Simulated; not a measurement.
# Bands by layer and vacuum level of the (001) face of hcp Os (8-atom slab), part 2 of 3

Wanted: the bands by layer, the work function or ionisation potential, and valence spectra of the (001) face of hcp Os (8-atom slab). Spin–orbit coupling is left out of the bands unless a step names it.

DFT, PBEsol, plane-wave PAW, default files, scalar-relativistic.

So far, work function, upper face (eV): step 2 (relaxation) 5.42.

## Step 3: Layer-resolved bands, DOS and potential

This is the main run. States are solved along the surface zone's path and weighed by where they lie along the normal, since photoemission sees the top layers.

Input file input.yaml:

```yaml
crystal:
  lattice:
    - [2.7341, 0.0, 0.0]
    - [-1.36705, 2.3678000565, 0.0]
    - [0.0, 0.0, 31.11895]
  atoms:
    - { symbol: Os, position: [0.6666666667, 0.3333333333, 0.7403625857] }
    - { symbol: Os, position: [0.3333333333, 0.6666666667, 0.6737254299] }
    - { symbol: Os, position: [0.6666666667, 0.3333333333, 0.6043571695] }
    - { symbol: Os, position: [0.3333333333, 0.6666666667, 0.534703131] }
    - { symbol: Os, position: [0.6666666667, 0.3333333333, 0.465296869] }
    - { symbol: Os, position: [0.3333333333, 0.6666666667, 0.3956428305] }
    - { symbol: Os, position: [0.6666666667, 0.3333333333, 0.3262745701] }
    - { symbol: Os, position: [0.3333333333, 0.6666666667, 0.2596374143] }
kpoints:
  mp_grid: { grid: [18, 18, 1] }
scf:
  occupations: { method: fermi_dirac, width: 0.05 }
  n_extra_bands: 8
hamiltonian:
  xc: pbesol
  pseudopotentials: { kind: paw }
output:
  forces: true
  write_potential: true
  volumetric_format: []
  efg: { contact_densities: true }
  dos:
    projected: true
    de: 0.05
    e_range: [-30, 12]
    method: { smearing: { sigma: 0.15, scheme: gaussian } }
  eigenstates:
    kpoints:
      - [0.33333333, 0.33333333, 0.0]
      - [0.31666667, 0.31666667, 0.0]
      - [0.3, 0.3, 0.0]
      - [0.28333333, 0.28333333, 0.0]
      - [0.26666667, 0.26666667, 0.0]
      - [0.25, 0.25, 0.0]
      # [... 40 more points ...]
      - [0.36666667, 0.26666667, 0.0]
      - [0.35, 0.3, 0.0]
    e_range: [-8.0, 4.0]
    unfold:
      supercell_matrix: [[1, 0, 0], [0, 1, 0], [0, 0, 1]]
      layers:
        axis: 3
        edges: [0.131098, 0.360958, 0.398679, 0.601321, 0.639041, 0.868901]
```

Run with:

```sh
dft run input.yaml --threads 4 --pin off --max-ram 12288MiB --backend cpu --events-out ev --progress --plain --runs-dir out
```

Numbers of over 12 decimals in the logs are rounded to 6 here.

Output:

```text
[...]
Os: output.efg is read without spin–orbit coupling, which moves field gradients at and beside such atoms by some per cent and up to a factor of two; PAW files take it under magnetization.noncollinear and magnetization.spin_orbit
[...]
Crystal: 8 atoms, lattice volume = 201.458 Å³
Basis set: ecut = 420 eV, 3951 PW (Γ), exchange–correlation on 40×40×432 points (8 copies of the dense FFT grid, shifted against one another)
Bands: 72, of which v1, the nominal top of the filled ones, is band 64 counted from 1 (63 counted from 0)
Symmetry: 12 space group operations
[...]
k-points: 37 of 324
[...]
SCF iter   1: F=—  HF=-90005.774627 eV  |F-HF|=—  |Δ(HF+E_count)|=         —  Δρ=9.12e-3  dr2=1.60e0  ethr=1.77e-3  ⟨swp⟩=8.1  Hψ=12985  notcnv=0
[...]
SCF iter   9: F=-90005.755399 eV  HF=-90005.755399 eV  |F-HF|=8.08e-9  |Δ(HF+E_count)|=   3.48e-8  Δρ=3.05e-6  dr2=4.67e-8  ethr=7.81e-11  ⟨swp⟩=15.6  Hψ=23067  notcnv=0
SCF 1 converged in 9 iterations: F = -90005.755399 eV  dr2 = 4.67e-8
[...]
NSCF: frozen V_eff on 48 k-points
[...]
SCF converged after 9 iterations
Free energy (F): -90005.755399 eV
[...]
Internal energy: -90005.703635 eV  (E = F + TS)
E sigma→0 (E₀):  -90005.729517 eV
Entropy (-TS):   -0.051764 eV (-6.470 meV/atom)
Fermi energy:    11.998622 eV
[...]
--- Forces (eV/Å), atoms counted from 1 ---
  atom   1  Os     0.00000000     0.00000000     0.00172490
  atom   2  Os     0.00000000    -0.00000000    -0.03470343
  atom   3  Os     0.00000000     0.00000000    -0.01316899
  atom   4  Os     0.00000000    -0.00000000    -0.16417293
  atom   5  Os     0.00000000     0.00000000     0.16417293
  atom   6  Os    -0.00000000    -0.00000000     0.01316899
  atom   7  Os    -0.00000000     0.00000000     0.03470343
  atom   8  Os    -0.00000000    -0.00000000    -0.00172490
  max |Σ_I F_I| component: 8.33e-17 eV/Å
--- PAW observables at the nuclei: V_zz in 10²¹ V/m², potentials from the cell's mean, atoms counted from 1 ---
  atom   1  Os V_zz =   +36.274795   η = 0.0000   by run symmetry: allowed
            electrostatic potential = -15453.302021 V   contact ρ = 10298613.682846 e/Å³
  atom   2  Os V_zz =   -10.823790   η = 0.0000   by run symmetry: allowed
            electrostatic potential = -15452.987005 V   contact ρ = 10298596.695161 e/Å³
  atom   3  Os V_zz =    -5.611597   η = 0.0000   by run symmetry: allowed
            electrostatic potential = -15453.170951 V   contact ρ = 10298587.401327 e/Å³
  atom   4  Os V_zz =    -5.953936   η = 0.0000   by run symmetry: allowed
            electrostatic potential = -15453.138068 V   contact ρ = 10298588.588483 e/Å³
  atom   5  Os V_zz =    -5.953936   η = 0.0000   by run symmetry: allowed
            electrostatic potential = -15453.138068 V   contact ρ = 10298588.588483 e/Å³
  atom   6  Os V_zz =    -5.611597   η = 0.0000   by run symmetry: allowed
            electrostatic potential = -15453.170951 V   contact ρ = 10298587.401327 e/Å³
  atom   7  Os V_zz =   -10.823790   η = 0.0000   by run symmetry: allowed
            electrostatic potential = -15452.987005 V   contact ρ = 10298596.695161 e/Å³
  atom   8  Os V_zz =   +36.274795   η = 0.0000   by run symmetry: allowed
            electrostatic potential = -15453.302021 V   contact ρ = 10298613.682846 e/Å³
--- Band table (eV; the first three rows and the last of 37) ---
  k-point 0: bands = [... 60 lower, 9.7143, 9.7143, 10.6789, 10.6789, 10.7125, 11.1986, 11.1986, 11.8884, ... 4 higher]
  k-point 1: bands = [... 60 lower, 9.7739, 9.8091, 10.5216, 10.6205, 10.6634, 11.1283, 11.1572, 11.6175, ... 4 higher]
  k-point 2: bands = [... 60 lower, 9.8972, 10.0827, 10.1184, 10.5359, 10.5392, 10.7805, 11.0911, 11.2039, ... 4 higher]
  k-point 36: bands = [... 60 lower, 10.9703, 11.8626, 12.8920, 13.0055, 13.0055, 13.5213, 13.5213, 13.6067, ... 4 higher]
```

Run time: 23 s. Hardware: 4 threads of Arm Neoverse V1, shared host; peak memory 0.96 GiB.

This step gave:

```
free energy                                    : -90005.7554 eV
energy at zero smearing                        : -90005.7295 eV
smearing term TS                               : 0.05176 eV
Fermi energy                                   : 12.00 eV
zero of energy                                 : Fermi level
share of occupied states in no projected shell : 0.0228 of the occupied states in the window
DOS at the Fermi level                         : 6.188 states/eV/cell
work function, upper face                      : 5.409 eV
work function, lower face                      : 5.409 eV
```

A(k,E), total over k along the path and E. Zero: Fermi level.

Ten even steps from '0' (0.2 eV⁻¹) to '9' (13.9 eV⁻¹), each cell a mean:
```
001220232111211112341110111000
111122222223332223421101120011
000012233222122223411223121000
110001233233223333212111122111
221111234433333333112211123222
232101233332123442233233232332
013322345542224554432333322120
334443235567776566544321122223
322343335777777754454211212323
222233334589998532343222111122
654344443358996433311111221256
122333322452124422100011123321
111232124420001343211111112211
333322344200000133332111113333
554333442000000012223222222345
444444320000000001222233333354
642223310000000000012222212346
345332220000000001211111112333
234542122000000013332111123332
000132102200000131123322333310
000002110220001311112333432000
000001100123223100013344320000
```
Columns: k along the path (Å⁻¹) from 0 to 3.62; rows upwards: E (eV) from -7.7 to 0.353.

A(k,E), top over k along the path and E. Zero: Fermi level.

Ten even steps from '0' (0.05 eV⁻¹) to '9' (3.03 eV⁻¹), each cell a mean:
```
001431232212321222452210211100
111234232336564334531211131111
000012433343234334412323222000
110002344343334444213111123111
221111336543333443222211224322
222111344432123443243233222422
113334446553235676542333322231
678753236679997688855432233356
754543445989998865566322223456
322243345589999643353333221123
443334454459996433311111221244
113345532452125532100011123321
011343224420001453211111122210
334323344200000134432111123433
765433442000000012233222222357
455554320000000001222333333464
642234420000000000112223222456
345433231000000002321122223433
224542123100000034344221234332
000122102300000231123333334200
000002110230003311122333442000
000001101034443100123344320000
```
Columns: k along the path (Å⁻¹) from 0 to 3.62; rows upwards: E (eV) from -7.7 to 0.353.

A(k,E), middle over k along the path and E. Zero: Fermi level.

Ten even steps from '0' (0.06 eV⁻¹) to '9' (5.54 eV⁻¹), each cell a mean:
```
000110221101111111231000101000
111121121112221112320001110011
000012122111111112311123211000
100001222222222223211121211111
221111232223442233111211122222
332000133332123342123223232333
012211234442224543332333322000
001233224555555554444321112100
001233334666666643333111111210
223222333479997532342111111232
765444433458985433311111222257
223222222343124432100000113322
111221114420001343221100012211
333222243200000133321100012223
344334542000000012322322222343
443334320000000001232334433444
642123210000000000012211112356
345332220000000001110111112333
235641121000000012221110123332
000132102100000021123222233310
000012111210001211112334333000
000001101121112110013333320000
```
Columns: k along the path (Å⁻¹) from 0 to 3.62; rows upwards: E (eV) from -7.7 to 0.353.

Peaks of A(k,E) at the labelled points: for each region the eleven nearest the zero at most, each over 6 % of that point's highest, and the highest may be left out; weight and spread sum the levels within three half widths or 0.3 eV, so near peaks share levels. Peaks of the spectral function, the first 40 of 69 rows:

| point | weight on | E (eV) | A (1/eV) | weight near the peak | rms spread of levels (eV) |
| --- | --- | --- | --- | --- | --- |
| K | total | -6.24 | 4.109 | 4 | 0.277 |
| K | total | -5.76 | 11.21 | 7 | 0.129 |
| K | total | -5 | 7.968 | 6 | 0.185 |
| K | total | -3.48 | 9.844 | 6 | 0.103 |
| K | total | -2.58 | 8.812 | 4 | 0.029 |
| K | total | -1.46 | 6.345 | 4 | 0.194 |
| K | total | -1.04 | 3.144 | 3 | 0.196 |
| K | total | -0.14 | 2.567 | 1 | 0 |
| K | top | -6.24 | 1.054 | 0.79 | 0.254 |
| K | top | -5.74 | 2.476 | 1.32 | 0.105 |
| K | top | -5 | 2.941 | 1.766 | 0.132 |
| K | top | -3.54 | 1.428 | 0.974 | 0.125 |
| K | top | -3.32 | 1.603 | 0.974 | 0.125 |
| K | top | -2.58 | 4.085 | 1.944 | 0.029 |
| K | top | -1.46 | 1.048 | 0.728 | 0.212 |
| K | top | -1.04 | 0.784 | 0.578 | 0.201 |
| K | top | -0.14 | 0.737 | 0.29 | 0 |
| K | middle | -6.48 | 1.527 | 0.714 | 0.11 |
| K | middle | -5.76 | 4.48 | 3.225 | 0.143 |
| K | middle | -5.54 | 4.065 | 3.592 | 0.206 |
| K | middle | -4.66 | 2.985 | 1.438 | 0.087 |
| K | middle | -3.5 | 5.463 | 2.956 | 0.074 |
| K | middle | -1.48 | 3.03 | 1.456 | 0.043 |
| K | middle | -1.06 | 1.119 | 1.394 | 0.183 |
| K | middle | -0.14 | 0.863 | 0.339 | 0 |
| Γ | total | -3.4 | 17.64 | 14 | 0.188 |
| Γ | total | -2.68 | 10.92 | 12 | 0.282 |
| Γ | total | -2.38 | 11.8 | 8 | 0.163 |
| Γ | total | -1.3 | 7.209 | 3 | 0.016 |
| Γ | total | -0.8 | 5.313 | 2 | 0 |
| Γ | total | -0.08 | 6.464 | 4 | 0.164 |
| Γ | top | -3.4 | 4.059 | 3.042 | 0.198 |
| Γ | top | -2.96 | 3.109 | 2.542 | 0.23 |
| Γ | top | -2.68 | 3.238 | 3.358 | 0.259 |
| Γ | top | -2.4 | 3.511 | 2.413 | 0.158 |
| Γ | top | -1.3 | 1.342 | 0.513 | 0.017 |
| Γ | top | -0.8 | 1.535 | 0.602 | 0 |
| Γ | top | -0.06 | 2.174 | 1.395 | 0.161 |
| Γ | middle | -3.26 | 6.901 | 5.48 | 0.178 |
| Γ | middle | -2.68 | 3.544 | 3.769 | 0.298 |

The DOS has structure finer than the step of the table below, so its rows give means over 0.5 eV, whole bins alone (the curve runs from -12.7 to 0.125 eV). Peaks (eV: height): total -6.38: 9.21, -4.88: 9.74, -3.48: 11.3, -2.58: 13.8; Os 5d -6.38: 7.73, -4.88: 8.98, -3.48: 10.5, -2.58: 12.8; Os 6s -8.38: 1.07, -7.47: 2.10, -2.17: 0.834, -1.38: 0.688; Os 6p* -3.38: 0.264, -2.17: 0.479, -1.38: 0.438, -0.38: 0.421.

* holds the states left over by the projection beside any projected weight of its own. The DOS by E, zero at the Fermi level; means over each step; values in states/eV/cell:

| E (eV) | total | Os 5d | Os 6s | Os 6p* |
| --- | --- | --- | --- | --- |
| -11.5 | 1.4e-5 | 0 | 1.4e-5 | 0 |
| -11.0 | 0.0459 | 4.4e-5 | 0.0456 | 2.4e-4 |
| -10.5 | 0.247 | 0.00109 | 0.244 | 0.00244 |
| -10.0 | 0.397 | 0.00532 | 0.386 | 0.00622 |
| -9.5 | 0.599 | 0.0203 | 0.566 | 0.0125 |
| -9.0 | 0.714 | 0.0474 | 0.649 | 0.0174 |
| -8.5 | 1.03 | 0.130 | 0.874 | 0.0265 |
| -8.0 | 1.90 | 0.649 | 1.21 | 0.0397 |
| -7.5 | 5.16 | 3.28 | 1.82 | 0.0645 |
| -7.0 | 6.47 | 4.86 | 1.54 | 0.0790 |
| -6.5 | 8.74 | 7.29 | 1.33 | 0.114 |
| -6.0 | 6.75 | 5.89 | 0.751 | 0.112 |
| -5.5 | 6.67 | 6.07 | 0.459 | 0.141 |
| -5.0 | 8.70 | 8.06 | 0.432 | 0.207 |
| -4.5 | 8.51 | 7.72 | 0.556 | 0.234 |
| -4.0 | 5.66 | 5.18 | 0.335 | 0.140 |
| -3.5 | 10.5 | 9.72 | 0.504 | 0.234 |
| -3.0 | 9.76 | 9.08 | 0.451 | 0.234 |
| -2.5 | 13.1 | 12.1 | 0.620 | 0.401 |
| -2.0 | 10.7 | 9.59 | 0.679 | 0.454 |
| -1.5 | 7.54 | 6.62 | 0.525 | 0.405 |
| -1.0 | 6.02 | 5.38 | 0.312 | 0.326 |
| -0.5 | 5.73 | 4.95 | 0.385 | 0.397 |

This run's widths, added to any smearing of the DOS itself: Gaussian 0.1 eV, Lorentzian 0.05 eV plus 0.03 an eV of depth. Table of intensity by binding energy, zero at the Fermi level; values in % of the maximum within 13 eV:

| binding energy (eV) | 21.2 eV | 60 eV | 1486.7 eV | 5950 eV |
| --- | --- | --- | --- | --- |
| -1 | 0.662 | 0.602 | 0.722 | 0.758 |
| 0 | 22.6 | 21.4 | 23.6 | 24.2 |
| 1 | 41.6 | 39.2 | 44.1 | 45.6 |
| 2 | 73.1 | 69.1 | 77.4 | 80.0 |
| 3 | 61.0 | 53.4 | 68.1 | 71.7 |
| 4 | 36.9 | 30.6 | 42.1 | 44.8 |
| 5 | 50.7 | 41.8 | 59.2 | 63.5 |
| 6 | 38.2 | 29.9 | 45.2 | 49.3 |
| 7 | 26.6 | 17.3 | 35.7 | 42.3 |
| 8 | 5.37 | 3.44 | 8.46 | 12.1 |
| 9 | 1.18 | 0.852 | 2.25 | 3.99 |
| 10 | 0.516 | 0.384 | 1.09 | 2.11 |
| 11 | 0.290 | 0.220 | 0.446 | 0.686 |
| 12 | - | 0.153 | 0.259 | 0.322 |

Maxima picked by a test of local sharpness, so broad peaks and shoulders can be missing; peaks within 0.45 eV of a curve's cut are left out. Valence peaks, by row:

| photon energy (eV) | binding energy (eV) | height (% of the maximum within 13 eV) | main shell | its share (%) |
| --- | --- | --- | --- | --- |
| 21.2 | 6.4 | 43.4 | Os 5d | 99.49 |
| 21.2 | 4.8 | 54.82 | Os 5d | 99.5 |
| 21.2 | 3.35 | 61.03 | Os 5d | 99.53 |
| 21.2 | 2.55 | 100 | Os 5d | 99.58 |
| 21.2 | 0.2 | 42.35 | Os 5d | 99.2 |
| 60 | 6.35 | 32.49 | Os 5d | 99.51 |
| 60 | 4.8 | 45.75 | Os 5d | 99.8 |
| 60 | 3.3 | 49.42 | Os 5d | 99.81 |
| 60 | 2.5 | 100 | Os 5d | 99.88 |
| 60 | 0.25 | 40.6 | Os 5d | 99.73 |
| 1487 | 6.4 | 52.76 | Os 5d | 96.5 |
| 1487 | 4.8 | 63.14 | Os 5d | 98.58 |
| 1487 | 3.4 | 72.86 | Os 5d | 98.77 |
| 1487 | 2.55 | 100 | Os 5d | 98.98 |
| 1487 | 0.2 | 43.95 | Os 5d | 98.47 |
| 5950 | 6.4 | 58.52 | Os 5d | 91.66 |
| 5950 | 4.8 | 67.43 | Os 5d | 96.48 |
| 5950 | 3.4 | 78.88 | Os 5d | 97.01 |
| 5950 | 2.55 | 100 | Os 5d | 97.27 |
| 5950 | 0.2 | 44.93 | Os 5d | 96.34 |

The planar mean, electrostatic potential oscillates, so the rows of the table below give means over windows of 2.16 Å about each position, cut where the curve ends. Its maxima inside the range that stand out by 2 % of the span (Å: eV): 9.1: -3.93, 11.2: -2.96, 13.4: -2.79, 15.6: -2.83, 17.7: -2.79, 19.9: -2.96, 22.0: -3.93. Its minima: 8.1: -21.8, 10.1: -22.2, 12.2: -22.0, 14.6: -22.0, 16.6: -22.0, 18.9: -22.0, 21.0: -22.2, 23.1: -21.8.

From the Fermi level. The planar mean, electrostatic potential by z; means over each step:

| z (Å) | planar mean, electrostatic potential (eV) |
| --- | --- |
| 1.08 | 5.41 |
| 3.24 | 5.41 |
| 5.40 | 5.18 |
| 7.56 | -10.1 |
| 9.72 | -13.6 |
| 11.88 | -13.0 |
| 14.04 | -12.9 |
| 16.20 | -13.0 |
| 18.36 | -12.9 |
| 20.52 | -13.2 |
| 22.68 | -13.1 |
| 24.84 | 3.12 |
| 27.00 | 5.40 |
| 29.16 | 5.41 |

(Part 2 of 3 ends here.)

[Logs are printed without paths, hosts, clocks, repeated set-up lines and the standing remarks that a program may print on its own settings, such as how far it seeks lower states.]

[Hosts, paths, dates, database ids (printed as entryN), source tags and the programs' standing remarks are cut or masked in the printed files.]

[Maps of the electrostatic potential energy from the program leave out the sawtooth potential of an applied field or a dipole correction, so their vacuum need not be flat; work functions include it.]
